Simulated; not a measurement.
Computed results, one entry a study.

```
Lattice dynamics of SnTe (Fm-3m)
1.0
     0.00000    3.14413    3.14413
     3.14413    0.00000    3.14413
     3.14413    3.14413    0.00000
Sn Te
1 1
Direct
  0.00000 0.00000 0.00000
  0.50000 0.50000 0.50000
# method: DFT PBEsol, scalar-relativistic, plane waves, PAW; PAW set soft_1
# program: unnamed code
# settings of one run: cutoff 420 eV, 12×12×12 k-mesh, 4×4×4 q-mesh, Gaussian occupations, smearing width 0.01 eV, PAW set soft 1
# cost: 4 runs, 6.5 min in all on 4 threads of Arm Neoverse V2, shared host (the runs of this entry)
# notes: The database entry behind the starting cell differs from later determinations by our own check (about 0.3 % short). In doubt: the program warns that the response may not be converged on this k-mesh (in some of the runs), which bears on dielectric and field responses. The program’s warnings: eigensolver not converged. In this run the field response is not settled by the k meshes in reach, so its dielectric tensor, Born charges and longitudinal modes are rough. Spin-orbit coupling is left out, which can matter for the heavy elements here. The PAW files were made for PBE and serve the other functionals too. A phonon run warned that its eigensolver left some bands unconverged in a pass. [rest of the remark cut]
# space group after relaxation (within 0.01 Å): Fm-3m
# volume per atom: 31.1 Å³
# gap on the k-mesh: 0.160 eV
# highest optical mode at the zone centre (no LO-TO term): 27.4 cm⁻¹
# lowest optical zone-centre mode: 27.4 cm⁻¹
# lowest mode on the q mesh (acoustic modes at Γ apart): 27.4 cm⁻¹
# highest frequency on the path or at a solved wavevector: 136 cm⁻¹
# zero-point energy per atom: 14.8 meV
# heat capacity at 300 K: 24.6 J/(mol atoms K)
# vibrational entropy at 300 K: 50.6 J/(mol atoms K)
# Debye temperature (second moment): 155 K
# imaginary modes on the 4×4×4 q mesh: none
```

[Logs are printed without paths, hosts, clocks, repeated set-up lines and the standing remarks that a program may print on its own settings, such as how far it seeks lower states.]

[Hosts, paths, dates, database ids (printed as entryN), source tags and the programs' standing remarks are cut or masked in the printed files.]
